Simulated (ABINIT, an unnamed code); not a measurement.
# CsPbCl3 (Pm-3m): Bethe-Salpeter spectra with ABINIT, part 2 of 2

Wanted: excitons and ε₂ of CsPbCl3 (Pm-3m).

ABINIT 10.8.3 and the unnamed code; PBEsol and many-body steps on it, plane waves. Known limits of the many-body steps: not at the basis limit; no spin-orbit coupling; coarse k mesh; bindings not settled in the k mesh.

So far. Step 12 (Empty states on the mesh, 4×4×4 mesh, 43 bands): On this mesh the gap is 2.109 eV.

## (13) Denser, shifted k mesh (4×4×4)

This step: Bethe-Salpeter equation on PBEsol with a scissors shift, plane waves, norm-conserving pseudopotentials.

File run.abi:

```
acell 3*1.0 Angstrom
rprim 
  5.605000000000 0.000000000000 0.000000000000
  0.000000000000 5.605000000000 0.000000000000
  0.000000000000 0.000000000000 5.605000000000
ntypat 3
znucl 55 82 17
natom 5
typat 1 2 3 3 3
xred 
  0.000000000000 0.000000000000 0.000000000000
  0.500000000000 0.500000000000 0.500000000000
  0.500000000000 0.500000000000 0.000000000000
  0.000000000000 0.500000000000 0.500000000000
  0.500000000000 0.000000000000 0.500000000000
pp_dirpath "pseudos"
pseudos "Cs.upf, Pb.upf, Cl.upf"
ecut 32
ngkpt 4 4 4
nshiftk 1
shiftk 0.11 0.21 0.31
kptopt 3
chksymbreak 0
istwfk *1
occopt 1
irdwfk 1
optdriver 99
bs_calctype 1
mbpt_sciss 1.352 eV
bs_loband 18
nband 36
bs_exchange_term 1
bs_coulomb_term 21
bs_coupling 0
bs_algorithm 2
bs_freq_mesh 0 9 0.05 eV
zcut 0.15 eV
ecuteps 3
ecutwfn 16
inclvkb 2
mdf_epsinf 4.07
irdden 1
bs_haydock_niter 300
bs_haydock_tol -0.02 0
indata_prefix "in"
outdata_prefix "out"
tmpdata_prefix "tmp"
```

Command:

```sh
$ OMP_NUM_THREADS=1 mpirun -n 4 abinit run.abi > log
```

This step gave:

* direct gap of the transition levels: 3.460 eV
* transitions in the window: 5760
* Coulomb term of one mesh cell: 0.4480 eV

The ε₂ has structure finer than the step of the table below, so its rows give means over 0.5 eV, whole bins alone (the curve runs from 0 to 9 eV). Peaks (eV: height): BSE 3.95: 5.85, 5.00: 4.43, 8.55: 2.64; no electron-hole interaction 5.65: 3.85; Kohn-Sham, no shift 4.30: 3.84, 7.95: 3.32.

Mean over the three Cartesian directions of q; broadening 0.15 eV; transition window only. Limits: finite bands, cutoff and mesh; no spin-orbit coupling; exciton not shown settled in the k mesh. The ε₂ by photon energy; means over each step:

| photon energy (eV) | BSE | no electron-hole interaction | Kohn-Sham, no shift |
| --- | --- | --- | --- |
| 0.5 | 0.0195 | 0.00982 | 0.0278 |
| 1.0 | 0.0434 | 0.0210 | 0.0675 |
| 1.5 | 0.0799 | 0.0356 | 0.163 |
| 2.0 | 0.154 | 0.0579 | 0.821 |
| 2.5 | 0.420 | 0.101 | 1.41 |
| 3.0 | 2.19 | 0.251 | 2.65 |
| 3.5 | 3.21 | 1.07 | 3.30 |
| 4.0 | 4.96 | 1.61 | 3.43 |
| 4.5 | 3.64 | 3.13 | 3.57 |
| 5.0 | 4.06 | 3.23 | 3.09 |
| 5.5 | 2.99 | 3.60 | 2.61 |
| 6.0 | 2.17 | 3.39 | 2.39 |
| 6.5 | 1.93 | 3.02 | 2.32 |
| 7.0 | 2.01 | 2.45 | 2.17 |
| 7.5 | 1.88 | 2.41 | 2.45 |
| 8.0 | 2.04 | 2.26 | 3.18 |
| 8.5 | 2.32 | 2.17 | 2.53 |

## (14) Negative scissors

Edit run.abi of step 13 so:

```diff
@@ -18,6 +18,6 @@
 ecut 32
-ngkpt 4 4 4
+ngkpt 2 2 2
 nshiftk 1
-shiftk 0.11 0.21 0.31
-kptopt 3
+shiftk 0 0 0
+kptopt 1
 chksymbreak 0
@@ -28,18 +28,15 @@
 bs_calctype 1
-mbpt_sciss 1.352 eV
-bs_loband 18
-nband 36
+mbpt_sciss -3.0 eV
+bs_loband 25
+nband 29
 bs_exchange_term 1
-bs_coulomb_term 21
+bs_coulomb_term 11
 bs_coupling 0
-bs_algorithm 2
-bs_freq_mesh 0 9 0.05 eV
+bs_algorithm 1
+bs_freq_mesh 0 2 0.05 eV
 zcut 0.15 eV
-ecuteps 3
+ecuteps 3.6
 ecutwfn 16
 inclvkb 2
-mdf_epsinf 4.07
-irdden 1
-bs_haydock_niter 300
-bs_haydock_tol -0.02 0
+irdscr 1
 indata_prefix "in"
```

The run stopped with an error.

The program's words: The integral of the imaginary of dielectric function is negative !!!

The fault put into this input: negative scissors.

## (15) The runs together

| run | mesh | transitions | broadening (eV) | direct gap (eV) | lowest state (eV) | binding (eV) | mesh cell's term (eV) | tallest peak (eV) | height |
| --- | --- | --- | --- | --- | --- | --- | --- | --- | --- |
| excitons | 2×2×2 | 720 | 0.15 | 3.150 | 2.593 | 0.557 | 0.455 | 2.60 | 33.8 |
| triplet (no exchange term) | 2×2×2 | 168 | 0.15 | 3.150 | 2.464 | 0.686 | 0.455 | - | - |
| beyond Tamm-Dancoff | 2×2×2 | 168 | 0.15 | 3.150 | 2.600 | 0.550 | 0.455 | 2.60 | 32.1 |
| model screening | 2×2×2 | 720 | 0.15 | 3.150 | - | - | 0.896 | 2.30 | 26.5 |
| denser, shifted k mesh (4×4×4) | 4×4×4 | 5760 | 0.15 | 3.460 | - | - | 0.448 | 3.95 | 5.85 |
| denser, shifted k mesh (4×4×4) | 4×4×4 | 5760 | 0.15 | 3.460 | - | - | 0.448 | 3.95 | 5.85 |

## (16) Summary of results

| Property | Result |
| --- | --- |
| excitons | lowest state 2.593 eV (not settled in the k mesh) |
| triplet (no exchange term) | lowest state 2.464 eV (not settled in the k mesh) |
| beyond Tamm-Dancoff | lowest state 2.600 eV (not settled in the k mesh) |
| model screening | tallest peak 2.3 eV |
| denser, shifted k mesh (4×4×4) | tallest peak 4.0 eV |
| denser, shifted k mesh (4×4×4) | tallest peak 4.0 eV |

In words: On the 2×2×2 mesh the lowest exciton lies at 2.593 eV, 0.557 eV below the direct gap; one cell of the mesh carries a screened Coulomb term of 0.46 eV, so this binding is not shown settled. Triplet (no exchange term), against «excitons (2×2×2)»: the lowest state moves by −0.128 eV (keys changed: bs_loband, nband, bs_exchange_term and bs_freq_mesh). Triplets are dark. Beyond Tamm-Dancoff, against «excitons (2×2×2)»: the lowest state moves by +0.007 eV (keys changed: bs_loband, nband, bs_coupling and bs_freq_mesh). Model screening, against «excitons (2×2×2)»: the tallest peak goes from 2.60 eV to 2.30 eV (keys changed: bs_coulomb_term, bs_algorithm, irdscr, mdf_epsinf, irdden, bs_haydock_niter and bs_haydock_tol). Denser, shifted k mesh (4×4×4), against «model screening (2×2×2)»: the tallest peak goes from 2.30 eV to 3.95 eV (keys changed: ngkpt, shiftk, kptopt and ecuteps). Denser, shifted k mesh (4×4×4), against «denser, shifted k mesh (4×4×4)»: the tallest peak stays. For «beyond Tamm-Dancoff» the program prints the energy to 0.01 eV alone, so further digits and smaller shifts mean nothing. A rigid shift treats all transitions alike. In the G0W0 table the openings from the upper filled bands to the empty bands at the same k run from +1.35 to +1.99 eV (median +1.50), where the shift is +1.35 eV, so peaks stand off by such differences. Lines within a few meV of each other can be one level split by numerical noise, or distinct levels. Screening is static and electronic alone, and only transitions inside the band window count. The 2×2×2 mesh is coarse for this cell, which bears on the long-range parts of exchange and screening. Where an edge is built on 6p states of lead, bismuth or thallium, scalar-relativistic gaps usually stand too wide, by a few tenths to over one eV. The many-body steps are scalar-relativistic: spin-orbit coupling is not in them.

[Paths, hosts, dates, memory and timing lines, banners, echoed tables and standing remarks are left out of the program output.]

[Logs are printed without paths, hosts, clocks, repeated set-up lines and the standing remarks that a program may print on its own settings, such as how far it seeks lower states.]

[Runs of the session that timed out or met a known fault of the program may be left out.]

[Hosts, paths, dates, database ids (printed as entryN), source tags and the programs' standing remarks are cut or masked in the printed files.]

[G0W0 gaps are taken among the corrected bands and points alone; a level outside them can change the order at an edge.]

[Where the unnamed code stands beside ABINIT at settings called matched, ABINIT's density can come from a denser mesh and the files from another edition; pairs whose starting gaps differed by over 0.03 eV were left out, so agreement reads better than it is.]
